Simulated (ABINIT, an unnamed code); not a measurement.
**Aluminum (Fm-3m): electron-phonon coupling**

How strong is the electron-phonon coupling in Aluminum (Fm-3m)?

Calculated with ABINIT 10.8.3; DFT PBE, scalar-relativistic, plane waves, PseudoDojo norm-conserving pseudopotentials.

## (1) The starting structure

It takes space group Fm-3m (No. 225, cubic). The conventional cell has a = 4.050 Å, b = 4.050 Å, c = 4.050 Å, α = 90.00°, β = 90.00°, γ = 90.00°. Nearest to Al lie 12 Al at 2.86 Å.

Coordinates:

```cif
data_structure
_symmetry_space_group_name_H-M 'Fm-3m'
_symmetry_Int_Tables_number 225
_cell_length_a 4.0496
_cell_length_b 4.0496
_cell_length_c 4.0496
_cell_angle_alpha 90.000
_cell_angle_beta 90.000
_cell_angle_gamma 90.000
_cell_volume 66.41
loop_
_atom_site_label
_atom_site_type_symbol
_atom_site_symmetry_multiplicity
_atom_site_Wyckoff_symbol
_atom_site_fract_x
_atom_site_fract_y
_atom_site_fract_z
_atom_site_occupancy
Al1 Al 4 a 0.00000 0.00000 0.00000 1
```

## (2) A probe with smearing

A first run with smearing and empty bands tells whether the crystal has a gap, which decides between fixed occupations and smearing later on.

The input, probe.abi:

```
# ground state
tolvrs 1.0d-08
prtden 1
prtwf 1

# basis, mesh and filling
ecut 16.0
ngkpt 8 8 8
nshiftk 1
shiftk 0.0 0.0 0.0
istwfk *1
occopt 7
tsmear 0.005
nband 6
nstep 100
diemac 9.0
prtebands 0
prtgsr 0

# cell and atoms
acell 5.411243404 5.411243404 5.411243404
rprim 
    0.0 0.7071067812 0.7071067812
    0.7071067812 0.0 0.7071067812
    0.7071067812 0.7071067812 0.0
ntypat 1
znucl 13
natom 1
typat 1
xred 
    0.0 0.0 0.0
pp_dirpath "./pseudo"
pseudos "Al.upf"
```

Run with:

```sh
$ OMP_NUM_THREADS=1 mpirun -n 4 abinit probe.abi > probe.log
```

Numbers of over 12 decimals in the logs are rounded to 6 here.

probe.abo, the main output file:

```text
[banners, grids, parts of the stress and lines that vanish by symmetry left out]
- input  file    -> probe.abi
- output file    -> probe.abo
- root for input  files -> probei
[...]
Symmetries : space group Fm -3 m (#225); Bravais cF (face-center cubic)
[...]
mpw =         360          nfft =        8000          nkpt =          29
[...]
== DATASET  1 ==================================================================
[...]
cutoff_energies: {ecut:  16.0, pawecutdg:  -1.0, }
[...]
ETOT  1  -2.316534    -2.317E+00 5.926E-02 5.851E-01
 ETOT  2  -2.317353    -8.193E-04 1.310E-03 1.641E-02
 ETOT  3  -2.317356    -3.139E-06 6.220E-04 1.330E-04
 ETOT  4  -2.317357    -3.741E-08 1.001E-03 3.362E-07
 ETOT  5  -2.317357    -5.798E-11 1.702E-03 2.392E-09
 At SCF step    5       vres2   =  2.39E-09 < tolvrs=  1.00E-08 =>converged.
[...]
sigma(1 1)=  2.90396420E-05  sigma(3 2)=  0.00000000E+00
  sigma(2 2)=  2.90396420E-05  sigma(3 1)=  0.00000000E+00
  sigma(3 3)=  2.90396420E-05  sigma(2 1)=  0.00000000E+00
[...]
convergence: {deltae: -5.798E-11, res2:  2.392E-09, residm:  1.702E-03, diffor: null, }
etotal    :  -2.31735651E+00
[...]
sigma(1 1)=  2.90396420E-05  sigma(3 2)=  0.00000000E+00
  sigma(2 2)=  2.90396420E-05  sigma(3 1)=  0.00000000E+00
  sigma(3 3)=  2.90396420E-05  sigma(2 1)=  0.00000000E+00
[...]
- sigma(1 1)=  8.54375765E-01  sigma(3 2)=  0.00000000E+00
- sigma(2 2)=  8.54375765E-01  sigma(3 1)=  0.00000000E+00
- sigma(3 3)=  8.54375765E-01  sigma(2 1)=  0.00000000E+00
[...]
fcart     -0.0000000000E+00 -0.0000000000E+00 -0.0000000000E+00
           strten      2.9039642013E-05  2.9039642013E-05  2.9039642013E-05
================================================================================

[key lines of the parts left out:]
pressure_GPa:  -8.5438E-01
```

The job ended after 1.8 s (4 MPI ranks of Intel Xeon Platinum 8375C at 2.90GHz (Ice Lake), shared host).

This step gave:

```
volume per atom   : 16.60 Å³
pressure          : -0.8544 GPa
gap on the k-mesh : 0 eV
```

No gap opens on this mesh, so smearing is kept; the printed pressure holds the stress of the finite basis too.

## (3) Relaxing the cell and atoms

The harmonic expansion needs vanishing forces, and a free crystal bears no stress, so cell and atoms are brought to rest. Stress is more sensitive to the basis than forces are: the last 3 Ha under the cutoff are smoothed with ecutsm, and the cutoff is raised above that of the later runs.

The input, relax.abi:

```
# relaxation
ionmov 2
optcell 2
dilatmx 1.08
ntime 40
tolmxf 1.0d-05
tolvrs 1.0d-14
prtwf 0
prtden 0
chksymtnons 0

# basis, mesh and filling
ecut 21.0
ecutsm 3.0
ngkpt 12 12 12
nshiftk 1
shiftk 0.0 0.0 0.0
istwfk *1
occopt 7
tsmear 0.01
nband 6
nstep 100
diemac 1000000.0
prtebands 0
prtgsr 0

# cell and atoms
acell 5.411243404 5.411243404 5.411243404
rprim 
    0.0 0.7071067812 0.7071067812
    0.7071067812 0.0 0.7071067812
    0.7071067812 0.7071067812 0.0
ntypat 1
znucl 13
natom 1
typat 1
xred 
    0.0 0.0 0.0
pp_dirpath "./pseudo"
pseudos "Al.upf"
```

Run with:

```sh
$ OMP_NUM_THREADS=1 mpirun -n 4 abinit relax.abi > relax.log
```

relax.abo, the main output file:

```text
[banners, grids, parts of the stress and lines that vanish by symmetry left out]
- input  file    -> relax.abi
- output file    -> relax.abo
- root for input  files -> relaxi
[...]
Symmetries : space group Fm -3 m (#225); Bravais cF (face-center cubic)
[...]
mpw =         661          nfft =       19683          nkpt =          72
[...]
== DATASET  1 ==================================================================
[...]
cutoff_energies: {ecut:  21.0, pawecutdg:  -1.0, }
[...]
ETOT  1  -2.317088    -2.317E+00 6.911E-02 1.368E+00
 ETOT  2  -2.318125    -1.038E-03 3.682E-03 6.500E-02
 ETOT  3  -2.318130    -4.782E-06 1.148E-03 5.161E-04
 ETOT  4  -2.318130    -5.832E-08 9.326E-04 1.968E-06
 ETOT  5  -2.318130    -2.412E-10 2.429E-04 1.967E-08
[...]
At SCF step    8       vres2   =  6.50E-16 < tolvrs=  1.00E-14 =>converged.
[...]
sigma(1 1)=  2.12868962E-05  sigma(3 2)=  0.00000000E+00
  sigma(2 2)=  2.12868962E-05  sigma(3 1)=  0.00000000E+00
  sigma(3 3)=  2.12868962E-05  sigma(2 1)=  0.00000000E+00
[...]
convergence: {deltae: -4.885E-15, res2:  6.500E-16, residm:  2.742E-05, diffor: null, }
etotal    :  -2.31813017E+00
[...]
ETOT  1  -2.318134    -2.318E+00 7.658E-03 2.519E-05
[...]
At SCF step    6       vres2   =  1.12E-15 < tolvrs=  1.00E-14 =>converged.
[...]
sigma(1 1)=  1.63016960E-05  sigma(3 2)=  0.00000000E+00
  sigma(2 2)=  1.63016960E-05  sigma(3 1)=  0.00000000E+00
  sigma(3 3)=  1.63016960E-05  sigma(2 1)=  0.00000000E+00
[...]
convergence: {deltae:  2.442E-14, res2:  1.123E-15, residm:  3.954E-06, diffor: null, }
etotal    :  -2.31813420E+00
[...]
ETOT  1  -2.318140    -2.318E+00 2.748E+01 2.641E-04
[...]
At SCF step    7       vres2   =  2.20E-17 < tolvrs=  1.00E-14 =>converged.
[...]
sigma(1 1)= -1.84309277E-07  sigma(3 2)=  0.00000000E+00
  sigma(2 2)= -1.84309277E-07  sigma(3 1)=  0.00000000E+00
  sigma(3 3)= -1.84309277E-07  sigma(2 1)=  0.00000000E+00
[...]
convergence: {deltae:  7.994E-15, res2:  2.201E-17, residm:  2.943E-04, diffor: null, }
etotal    :  -2.31813983E+00
[...]
ETOT  1  -2.318140    -2.318E+00 8.767E-08 3.315E-08
[...]
ETOT  4  -2.318140    -1.155E-14 4.076E-09 2.324E-14
 ETOT  5  -2.318140    -1.510E-14 8.070E-09 1.668E-16
 At SCF step    5       vres2   =  1.67E-16 < tolvrs=  1.00E-14 =>converged.
[...]
sigma(1 1)=  1.55331771E-09  sigma(3 2)=  0.00000000E+00
  sigma(2 2)=  1.55331771E-09  sigma(3 1)=  0.00000000E+00
  sigma(3 3)=  1.55331771E-09  sigma(2 1)=  0.00000000E+00
[...]
convergence: {deltae: -1.510E-14, res2:  1.668E-16, residm:  8.070E-09, diffor: null, }
etotal    :  -2.31813983E+00
[...]
At Broyd/MD step   4, gradients are converged :
[...]
sigma(1 1)=  1.55331771E-09  sigma(3 2)=  0.00000000E+00
  sigma(2 2)=  1.55331771E-09  sigma(3 1)=  0.00000000E+00
  sigma(3 3)=  1.55331771E-09  sigma(2 1)=  0.00000000E+00
[...]
- sigma(1 1)=  4.57001847E-05  sigma(3 2)=  0.00000000E+00
- sigma(2 2)=  4.57001847E-05  sigma(3 1)=  0.00000000E+00
- sigma(3 3)=  4.57001847E-05  sigma(2 1)=  0.00000000E+00
[...]
fcart     -0.0000000000E+00 -0.0000000000E+00 -0.0000000000E+00
           strten      1.5533177064E-09  1.5533177062E-09  1.5533177067E-09
================================================================================

[key lines of the parts left out:]
pressure_GPa:  -4.5700E-05
Total energy (etotal) [Ha]= -2.31813982660739E+00
```

It took 9.8 s on 4 MPI ranks; 38 s of CPU time.

Relaxation path:

```csv
step,energy less that of the first step (eV),largest force (eV/Å),volume (Å³)
1,0.0000,0.0000,16.60
2,-0.0001,0.0000,16.57
3,-0.0003,0.0000,16.47
4,-0.0003,0.0000,16.47
```

```csv
"conventional cell, symmetrised",before,after,change
a (Å),4.050,4.039,-0.3 %
b (Å),4.050,4.039,-0.3 %
c (Å),4.050,4.039,-0.3 %
volume (Å³/atom),16.60,16.47,-0.8 %
```

The relaxed structure:

```xyz
1
Lattice="0.0000 2.0194 2.0194 2.0194 0.0000 2.0194 2.0194 2.0194 0.0000" Properties=species:S:1:pos:R:3 pbc="T T T"
Al    0.0000    0.0000    0.0000
```

Numbers from this step:

| Item | Value |
| --- | --- |
| volume per atom | 16.47 Å³ |
| pressure | -4.57e-5 GPa |

The volume changes by -0.8 % in this run and stands -0.8 % from the first cell.

## (4) Self-consistent run for the response

First-order wavefunctions inherit every error of the ground state, hence the very tight tolvrs. Smearing stays on, as the first look found no gap above 0.3 eV.

The input, gs.abi:

```
# ground state
tolvrs 1.0d-16
prtden 1
prtwf 1

# basis, mesh and filling
ecut 16.0
ngkpt 12 12 12
nshiftk 1
shiftk 0.0 0.0 0.0
istwfk *1
occopt 7
tsmear 0.01
nband 6
nstep 100
diemac 1000000.0
prtebands 0
prtgsr 0

# cell and atoms
acell 5.396704028 5.396704028 5.396704028
rprim 
    0.0 0.7071067812 0.7071067812
    0.7071067812 0.0 0.7071067812
    0.7071067812 0.7071067812 0.0
ntypat 1
znucl 13
natom 1
typat 1
xred 
    0.0 0.0 0.0
pp_dirpath "./pseudo"
pseudos "Al.upf"
```

Run with:

```sh
$ OMP_NUM_THREADS=1 mpirun -n 4 abinit gs.abi > gs.log
```

gs.abo, the main output file:

```text
[banners, grids, parts of the stress and lines that vanish by symmetry left out]
- input  file    -> gs.abi
- output file    -> gs.abo
- root for input  files -> gsi
[...]
Symmetries : space group Fm -3 m (#225); Bravais cF (face-center cubic)
[...]
mpw =         347          nfft =        8000          nkpt =          72
[...]
== DATASET  1 ==================================================================
[...]
cutoff_energies: {ecut:  16.0, pawecutdg:  -1.0, }
[...]
ETOT  1  -2.317122    -2.317E+00 1.014E-01 5.893E-01
 ETOT  2  -2.318020    -8.979E-04 3.890E-03 2.294E-02
 ETOT  3  -2.318024    -4.254E-06 2.934E-03 2.486E-04
 ETOT  4  -2.318025    -6.958E-08 8.280E-04 6.923E-07
 ETOT  5  -2.318025    -1.347E-10 3.867E-04 7.051E-09
 ETOT  6  -2.318025    -1.949E-12 9.405E-05 2.139E-11
 ETOT  7  -2.318025    -1.021E-14 4.353E-05 7.787E-14
 ETOT  8  -2.318025    -3.997E-15 3.397E-05 1.323E-16
 ETOT  9  -2.318025     4.441E-15 9.634E-06 3.055E-19
 At SCF step    9       vres2   =  3.06E-19 < tolvrs=  1.00E-16 =>converged.
[...]
sigma(1 1)=  6.75743307E-06  sigma(3 2)=  0.00000000E+00
  sigma(2 2)=  6.75743307E-06  sigma(3 1)=  0.00000000E+00
  sigma(3 3)=  6.75743307E-06  sigma(2 1)=  0.00000000E+00
[...]
convergence: {deltae:  4.441E-15, res2:  3.055E-19, residm:  9.634E-06, diffor: null, }
etotal    :  -2.31802451E+00
[...]
sigma(1 1)=  6.75743307E-06  sigma(3 2)=  0.00000000E+00
  sigma(2 2)=  6.75743307E-06  sigma(3 1)=  0.00000000E+00
  sigma(3 3)=  6.75743307E-06  sigma(2 1)=  0.00000000E+00
[...]
- sigma(1 1)=  1.98810545E-01  sigma(3 2)=  0.00000000E+00
- sigma(2 2)=  1.98810545E-01  sigma(3 1)=  0.00000000E+00
- sigma(3 3)=  1.98810545E-01  sigma(2 1)=  0.00000000E+00
[...]
fcart     -0.0000000000E+00 -0.0000000000E+00 -0.0000000000E+00
           strten      6.7574330734E-06  6.7574330734E-06  6.7574330734E-06
================================================================================

[key lines of the parts left out:]
pressure_GPa:  -1.9881E-01
```

The job ended after 2.5 s (4 MPI ranks; 9.2 s of CPU time).

Read from the output:

```
pressure : -0.1988 GPa
```

The cell stands at -0.20 GPa: the relaxation ran with a smoothed and higher cutoff, and the difference is a stress of the finite basis.

(Part 1 of 6 ends here.)

[Host names and launcher messages were left out of these logs when they were recorded.]

[Logs are printed without paths, hosts, clocks, repeated set-up lines and the standing remarks that a program may print on its own settings, such as how far it seeks lower states.]

[Hosts, paths, dates, database ids (printed as entryN), source tags and the programs' standing remarks are cut or masked in the printed files.]
